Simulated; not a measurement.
**Al6Ru (Cmcm): relaxation for a chemical potential**

Wanted: Al6Ru (Cmcm) at rest, in the settings of the defect cells.

Calculated with an electronic-structure code; plane-wave PAW DFT, r2SCAN; relaxation of a reference phase for chemical potentials; PAW set soft_1.

## 1. Set-up

Symmetry: Cmcm, No. 63, orthorhombic system. Conventional cell: a = 7.460 Å, b = 6.520 Å, c = 8.913 Å, α = 90.00°, β = 90.00°, γ = 90.00°. Nearest to Al lie 2 Ru at 2.62 Å and 7 Al at 2.70 to 2.83 Å. Al has 1 Ru at 2.50 Å and 6 Al at 2.56 to 2.83 Å nearest. Nearest to Al lie 2 Ru at 2.56 to 2.62 Å and 3 Al at 2.70 to 2.79 Å. Ru has 10 Al at 2.50 to 2.62 Å nearest. Farther neighbours are not listed.

## 2. Reference phase

Lattice and positions are set free, within the symmetry that the program keeps.

Input file r2scan/input.yaml:

```yaml
crystal:
  lattice:
    - [3.7297717, -3.2601281, 0.0]
    - [3.7297717, 3.2601281, 0.0]
    - [0.0, 0.0, 8.9130047]
  atoms:
    - { symbol: Al, position: [0.31901488, 0.31901488, 0.0] }
    - { symbol: Al, position: [0.68098512, 0.68098512, 0.5] }
    - { symbol: Al, position: [0.68098512, 0.68098512, 0.0] }
    - { symbol: Al, position: [0.31901488, 0.31901488, 0.5] }
    - { symbol: Al, position: [0.8571994, 0.1428006, 0.09841014] }
    - { symbol: Al, position: [0.1428006, 0.8571994, 0.59841014] }
    - { symbol: Al, position: [0.8571994, 0.1428006, 0.40158986] }
    - { symbol: Al, position: [0.1428006, 0.8571994, 0.90158986] }
    - { symbol: Al, position: [0.02104558, 0.617227, 0.25] }
    - { symbol: Al, position: [0.97895442, 0.382773, 0.75] }
    - { symbol: Al, position: [0.382773, 0.97895442, 0.25] }
    - { symbol: Al, position: [0.617227, 0.02104558, 0.75] }
    - { symbol: Ru, position: [0.53502658, 0.46497342, 0.25] }
    - { symbol: Ru, position: [0.46497342, 0.53502658, 0.75] }
basis:
  ecutwfc: 500
  xc_grid: 2
hamiltonian:
  xc: r2scan
  pseudopotentials: { kind: paw, paw: { folder: soft_1 } }
kpoints:
  mp_grid: { grid: [8, 8, 5] }
scf:
  occupations: { method: fermi_dirac, width: 0.05 }
  max_iter: 150
output:
  forces: true
  stress: true
relax:
  f_tol: 0.01
  max_steps: 60
  cell: {}
checkpoint:
  write: "../r2scan.run"
  compress: false
  write_wavefunctions: false
  write_every: 100000
```

On the command line:

```bash
dft run input.yaml --threads 4 --pin off --max-ram 6594MiB --backend cpu --events-out ev --progress --plain --runs-dir out
```

Numbers of over 12 decimals in the logs are rounded to 6 here.

The program printed:

```text
[... repeated set-up lines and file paths are left out, and long positions are rounded to six places ...]
Engine: dft, aarch64-unknown-linux-gnu
Pseudopotentials: kind: paw
Pseudopotential: Al, paw, valence charge 3, recommended cutoff 500 eV (meta_gga), soft_1/Al.paw
Pseudopotential: Ru, paw, valence charge 16, recommended cutoff 500 eV (meta_gga), soft_1/Ru.paw
Functional definition: r2SCAN
  parameter k0 = 0.174
  parameter k1 = 0.065
  parameter a1 = 4.9479
  exchange = r2scan_x(k0 = k0, k1 = k1, a1 = a1)
  correlation = r2scan_c
Crystal: 14 atoms, lattice volume = 216.756 Å³
Basis set: ecut = 500 eV, 5511 PW (Γ), exchange–correlation on 80×80×144 points (8 copies of the dense FFT grid, shifted against one another)
Bands: 48, of which v1, the nominal top of the filled ones, is band 34 counted from 1 (33 counted from 0)
Symmetry: 8 space group operations
Space group: Cmcm (ITA 63), of the structure as read, at distance tolerance 6.0e-5 Å
k-points: 63 of 320
Non-local potential: Al, projectors of the file, l = 0: 2, l = 1: 2, l = 2: 1
Non-local potential: Ru, projectors of the file, l = 0: 3, l = 1: 2, l = 2: 2, l = 3: 1
PAW form: soft (Blöchl's): semilocal exchange-correlation on the pseudo side does not see the compensation charge
PAW frozen core: Al, regenerated for the run's functional (the file was generated under x = pbe(κ = 0.804, μ = 0.219515), c = pbe(β = 0.066725))
PAW frozen core: Ru, regenerated for the run's functional (the file was generated under x = pbe(κ = 0.804, μ = 0.219515), c = pbe(β = 0.066725))
PAW one-centre angular grid: Al, 302 points (default); XC on 160 Gauss nodes
PAW one-centre angular grid: Ru, 590 points (default); XC on 160 Gauss nodes
Initial density: superposition of atomic densities (chi_scale 0.1, normalization cell, long waves kept (reshape's long-wave potential 0.01 eV rms))
Initial wavefunctions: pseudopotential atomic-orbital guess
Functional: x = r2scan, c = r2scan; τ floored in thin density (d = 2e-4 eV/Å³)
SCF iter   1: F=—  HF=-18274.698740 eV  |F-HF|=—  |Δ(HF+E_count)|=         —  Δρ=9.16e-2  dr2=2.72e1  dr2_τ=8.95e-1  ethr=3.10e-3  ⟨swp⟩=6.3  Hψ=13217  notcnv=0  defer=33
preconditioner: auto → Kerker (q_TF=auto, 2.249 Å⁻¹)  [metal: Δε(μ)=0.011 eV  Ē_g=7.056 eV  σ=0.050 eV  W_gap=0.05  n_scr=42 (ndim 8)  ℏωp=18.2 eV  f_vac=0.000  D(μ)=3.50/eV (n_scr^D=18)]
SCF iter   2: F=—  HF=-18272.139902 eV  |F-HF|=—  |Δ(HF+E_count)|=    2.56e0  Δρ=4.19e-2  dr2=7.32e0  dr2_τ=1.92e0  ethr=3.10e-3  ⟨swp⟩=4.0  Hψ=7860  notcnv=0  defer=259
SCF iter   3: F=—  HF=-18271.446295 eV  |F-HF|=—  |Δ(HF+E_count)|=   6.94e-1  Δρ=1.87e-2  dr2=8.87e-1  dr2_τ=8.23e-3  ethr=3.10e-3  ⟨swp⟩=2.3  Hψ=5250  notcnv=0  defer=256
SCF iter   4: F=—  HF=-18271.317324 eV  |F-HF|=—  |Δ(HF+E_count)|=   1.29e-1  Δρ=3.45e-3  dr2=6.14e-2  dr2_τ=4.56e-3  ethr=1.30e-3  ⟨swp⟩=2.9  Hψ=5466  notcnv=0  defer=257
SCF iter   5: F=—  HF=-18271.315424 eV  |F-HF|=—  |Δ(HF+E_count)|=   1.90e-3  Δρ=1.12e-3  dr2=5.85e-3  dr2_τ=1.88e-4  ethr=9.03e-5  ⟨swp⟩=1.1  Hψ=2836  notcnv=0  defer=257
SCF iter   6: F=—  HF=-18271.315253 eV  |F-HF|=—  |Δ(HF+E_count)|=   1.71e-4  Δρ=1.71e-4  dr2=5.64e-5  dr2_τ=3.83e-6  ethr=8.60e-6  ⟨swp⟩=2.2  Hψ=3641  notcnv=0  defer=257
SCF iter   7: F=—  HF=-18271.315354 eV  |F-HF|=—  |Δ(HF+E_count)|=   1.01e-4  Δρ=4.45e-5  dr2=7.85e-6  dr2_τ=3.62e-7  ethr=8.30e-8  ⟨swp⟩=2.0  Hψ=5043  notcnv=0  defer=257
SCF iter   8: F=—  HF=-18271.315355 eV  |F-HF|=—  |Δ(HF+E_count)|=   1.20e-6  Δρ=8.70e-6  dr2=2.44e-7  dr2_τ=5.22e-9  ethr=1.15e-8  ⟨swp⟩=2.0  Hψ=4385  notcnv=0  defer=257
SCF iter   9: F=-18271.315355 eV  HF=-18271.315355 eV  |F-HF|=1.17e-8  |Δ(HF+E_count)|=   3.15e-7  Δρ=2.61e-6  dr2=2.00e-8  dr2_τ=7.42e-10  ethr=1.47e-10  ⟨swp⟩=4.0  Hψ=9285  notcnv=0
SCF 1 converged in 9 iterations: F = -18271.315355 eV  dr2 = 2.00e-8
  greatest PAW one-centre occupation: 0.999 electrons in one spin orbital (limit 2), on the Ru atom at site 13 (counted from 0), in its partial waves of l = 0
relax step   1: F+E_penalty+E_count = -18271.31535522 eV  Δ(F+E_penalty+E_count) = +0.000e0 eV  max|allowed force component| = 3.650e-2 eV/Å  Δτ_max = 0.0000 Å  P = +0.201 GPa  Ω = 216.756 Å³  (9 SCF iters, dr2 threshold 1.00e-7 eV, accepted)
[... the SCF cycles and remarks between the steps are left out from here to the last step ...]
relax step   2: F+E_penalty+E_count = -18271.31679602 eV  Δ(F+E_penalty+E_count) = -1.441e-3 eV  max|allowed force component| = 1.419e-2 eV/Å  Δτ_max = 0.0075 Å  P = -0.064 GPa  Ω = 217.209 Å³  energy of the carried Pulay correction = -4.078e-5 eV  (5 SCF iters, dr2 threshold 5.05e-7 eV, accepted)
relax step   3: F+E_penalty+E_count = -18271.31691777 eV  Δ(F+E_penalty+E_count) = -1.217e-4 eV  max|allowed force component| = 3.662e-3 eV/Å  Δτ_max = 0.0012 Å  P = -0.006 GPa  Ω = 217.126 Å³  energy of the carried Pulay correction = -3.337e-5 eV  (5 SCF iters, dr2 threshold 2.84e-8 eV, accepted)
Initial wavefunctions: pseudopotential atomic-orbital guess (no wavefunctions were taken with the density)
iter 1 solved again at ethr=6.40e-7 eV; its pass at ethr=3.10e-3 eV (dr2=4.35e-4 eV) is discarded
SCF iter   1: F=—  HF=-18271.316742 eV  |F-HF|=—  |Δ(HF+E_count)|=         —  Δρ=9.35e-5  dr2=3.49e-7  dr2_τ=1.70e-8  ethr=6.40e-7  ⟨swp⟩=3.1  Hψ=21523  notcnv=0
eigensolver tolerance schedule: the retry pair's looser diagonalisation over-reported the residual by 1245.88 of it (diagonalisation noise at 0.35 of the residual, at the tolerance the schedule requests for it); [...]
SCF iter   2: F=—  HF=-18271.316917 eV  |F-HF|=—  |Δ(HF+E_count)|=   1.75e-4  Δρ=4.72e-5  dr2=9.16e-8  dr2_τ=4.84e-7  ethr=5.13e-10  ⟨swp⟩=2.1  Hψ=4740  notcnv=0
SCF iter   3: F=—  HF=-18271.316948 eV  |F-HF|=—  |Δ(HF+E_count)|=   3.11e-5  Δρ=2.38e-6  dr2=1.91e-8  dr2_τ=2.54e-9  ethr=1.35e-10  ⟨swp⟩=2.0  Hψ=4681  notcnv=0
SCF iter   4: F=—  HF=-18271.316948 eV  |F-HF|=—  |Δ(HF+E_count)|=   3.65e-9  Δρ=4.91e-7  dr2=4.30e-10  dr2_τ=2.41e-11  ethr=2.80e-11  ⟨swp⟩=2.4  Hψ=3773  notcnv=0
SCF iter   5: F=-18271.316948 eV  HF=-18271.316948 eV  |F-HF|=1.13e-10  |Δ(HF+E_count)|=  4.58e-10  Δρ=1.84e-7  dr2=7.84e-11  dr2_τ=4.14e-12  ethr=1.00e-12  ⟨swp⟩=4.0  Hψ=9280  notcnv=0
SCF 4 converged in 5 iterations: F = -18271.316948 eV  dr2 = 7.84e-11
relax step   4: F+E_penalty+E_count = -18271.31694789 eV  Δ(F+E_penalty+E_count) = -3.012e-5 eV  max|allowed force component| = 3.662e-3 eV/Å  Δτ_max = 0.0000 Å  P = -0.006 GPa  Ω = 217.126 Å³  stress off target by 1.49e-2 GPa  SCF on the basis re-selected at this cell (its energy is not comparable with the rows above)  (5 SCF iters)
basis re-selected at this cell: Δ(F+E_penalty+E_count) = -3.012e-5 eV, ΔP = -0.000 GPa vs the last step (what re-selecting the basis moved, of the pressure what is left beyond the Pulay correction that the steps carried, after the strain that the cell walked [...]
SCF converged after 5 iterations
Free energy (F): -18271.316948 eV
Harris-Foulkes:  -18271.316948 eV  (|F-HF|=1.13e-10)
Internal energy: -18271.282369 eV  (E = F + TS)
E sigma→0 (E₀):  -18271.299658 eV
Entropy (-TS):   -0.034579 eV (-2.470 meV/atom)
Fermi energy:    10.286120 eV
--- Per-component energies (eV) ---
  E_band       = -365.321460
  E_kinetic    = 1208.583116
  E_local      = -5411.709525  (includes V_loc(G=0)·N_el)
  E_nonlocal   = 941.375694
  E_hartree    = 2172.123209
  E_xc         = -753.010622
  E_vxc        = -865.647618  (∫ρ·V_xc dr)
  E_paw        = -12741.546688  (= ΣΔE_a)
  E_vpaw       = -633.298025  (= ΣTr[D̂ρ^β])
  E_aug_tail   = 0.001238  (compensation charges beyond the density's cutoff)
  E_vtau       = 51.127645  (kinetic-family band-sum trace: ∫τ·v_τ [+ j·A + Jᵃ·Aᵃ] dr)
  E_ewald      = -3685.755589
  E_core_change = -1.343202  (= ΣΔE_core)
  E_smearing   = -0.034579  (= −TS)
  E_closure    = -0.000000  (closes the sum)
  Σ components = -18271.316948   (vs F -18271.316948, Δ=0.00e0)
--- Forces (eV/Å), atoms counted from 1 ---
  atom   1  Al    -0.00163756    -0.00000000    -0.00000000
  atom   2  Al     0.00163756     0.00000000     0.00000000
  atom   3  Al     0.00163756     0.00000000    -0.00000000
  atom   4  Al    -0.00163756    -0.00000000     0.00000000
  atom   5  Al     0.00000000    -0.00007060     0.00366249
  atom   6  Al    -0.00000000     0.00007060     0.00366249
  atom   7  Al     0.00000000    -0.00007060    -0.00366249
  atom   8  Al    -0.00000000     0.00007060    -0.00366249
  atom   9  Al    -0.00206140     0.00007571     0.00000000
  atom  10  Al     0.00206140    -0.00007571     0.00000000
  atom  11  Al     0.00206140     0.00007571     0.00000000
  atom  12  Al    -0.00206140    -0.00007571     0.00000000
  atom  13  Ru     0.00000000    -0.00129424     0.00000000
  atom  14  Ru    -0.00000000     0.00129424     0.00000000
  max |Σ_I F_I| component: 1.41e-17 eV/Å
--- Stress (GPa, compression-positive) ---
       -0.004265       0.000000      -0.000000
        0.000000      -0.014941      -0.000000
       -0.000000      -0.000000       0.000049
  P = ⅓ Tr σ = -0.0064 GPa (-0.064 kbar)
--- Relaxed structure (3 steps of the walk, 3 accepted, 1 SCFs on fresh bases) ---
  F+E_penalty+E_count = -18271.31694789 eV   max|allowed force component| = 3.662e-3 eV/Å   (the final SCF, on the basis selected at the relaxed cell)
  cell:  # Å, volume = 217.1265 Å³
    - [3.729640, -3.256686, 0.0]
    - [3.729640, 3.256686, 0.0]
    - [0.0, 0.0, 8.937994]
  atoms:
    - { symbol: Al, position: [0.319475, 0.319475, 0] }
    - { symbol: Al, position: [0.680525, 0.680525, 0.500000] }
    - { symbol: Al, position: [0.680525, 0.680525, 0] }
    - { symbol: Al, position: [0.319475, 0.319475, 0.500000] }
    - { symbol: Al, position: [0.857497, 0.142503, 0.098687] }
    - { symbol: Al, position: [0.142503, 0.857497, 0.598687] }
    - { symbol: Al, position: [0.857497, 0.142503, 0.401313] }
    - { symbol: Al, position: [0.142503, 0.857497, 0.901313] }
    - { symbol: Al, position: [0.020624, 0.618532, 0.250000] }
    - { symbol: Al, position: [0.979376, 0.381468, 0.750000] }
    - { symbol: Al, position: [0.381468, 0.979376, 0.250000] }
    - { symbol: Al, position: [0.618532, 0.020624, 0.750000] }
    - { symbol: Ru, position: [0.535175, 0.464825, 0.250000] }
    - { symbol: Ru, position: [0.464825, 0.535175, 0.750000] }
```

Wall time 75 s (4 threads of Arm Neoverse V1, shared host); peak memory 1 GiB.

Step by step:

```
step  energy less that of the first step (eV)  largest force component (eV/Å)  pressure (GPa)  volume (Å³)
   1                                   0.0000                          0.0365            0.20       216.76
   2                                  -0.0014                          0.0142           -0.06       217.21
   3                                  -0.0016                          0.0037           -0.01       217.13
  4*                                  -0.0016                          0.0037           -0.01       217.13
```

Relaxation steps marked * repeat the geometry before them on a plane-wave basis chosen anew for their cell, so energy and pressure can jump there.

The run keeps the 8 symmetry operations that it works with, so distortions that break them were not tested.

```
conventional cell, symmetrised  before  after  change
                         a (Å)   7.460  7.459  -0.0 %
                         b (Å)   6.520  6.513  -0.1 %
                         c (Å)   8.913  8.938  +0.3 %
              volume (Å³/atom)   15.48  15.51  +0.2 %
```

Final coordinates:

```xyz
14
Lattice="3.7296 -3.2567 0.0000 3.7296 3.2567 0.0000 0.0000 0.0000 8.9380" Properties=species:S:1:pos:R:3 pbc="T T T"
Al    2.3831    0.0000    0.0000
Al    5.0762    0.0000    4.4690
Al    5.0762    0.0000    0.0000
Al    2.3831    0.0000    4.4690
Al    3.7296   -2.3285    0.8821
Al    3.7296    2.3285    5.3511
Al    3.7296   -2.3285    3.5869
Al    3.7296    2.3285    8.0559
Al    2.3838    1.9472    2.2345
Al    5.0755   -1.9472    6.7035
Al    5.0755    1.9472    2.2345
Al    2.3838   -1.9472    6.7035
Ru    3.7296   -0.2291    2.2345
Ru    3.7296    0.2291    6.7035
```

Numbers from this step:

| Property | Result |
| --- | --- |
| energy per atom on the program's zero | -1305.0928 eV |

The cell grew by 0.2 % in volume. First to last step the energy falls by 0.002 eV, across changes of basis; the largest move, 0.007 Å, is that of Al9 and 3 other atoms alike.

## 3. Summary of results

```yaml
formation_energy_from_al_fcc_and_ru_hcp: -0.342 eV/atom
volume_per_atom_start_and_end: 15.48 and 15.51 Å³
cell_vectors_at_the_end_lengths: 4.951, 4.951, 8.938 Å
```

**Reading.** The cell grew by 0.2 % in volume. First to last step the energy falls by 0.002 eV, across changes of basis; the largest move, 0.007 Å, is that of Al9 and 3 other atoms alike. The energy per atom is on the program's own zero and has a meaning only in differences between runs alike.

[Logs are printed without paths, hosts, clocks, repeated set-up lines and the standing remarks that a program may print on its own settings, such as how far it seeks lower states.]

[Elemental Th, Pa, Ac and Ra were run at their measured lattice, without relaxation.]

[Hosts, paths, dates, database ids (printed as entryN), source tags and the programs' standing remarks are cut or masked in the printed files.]
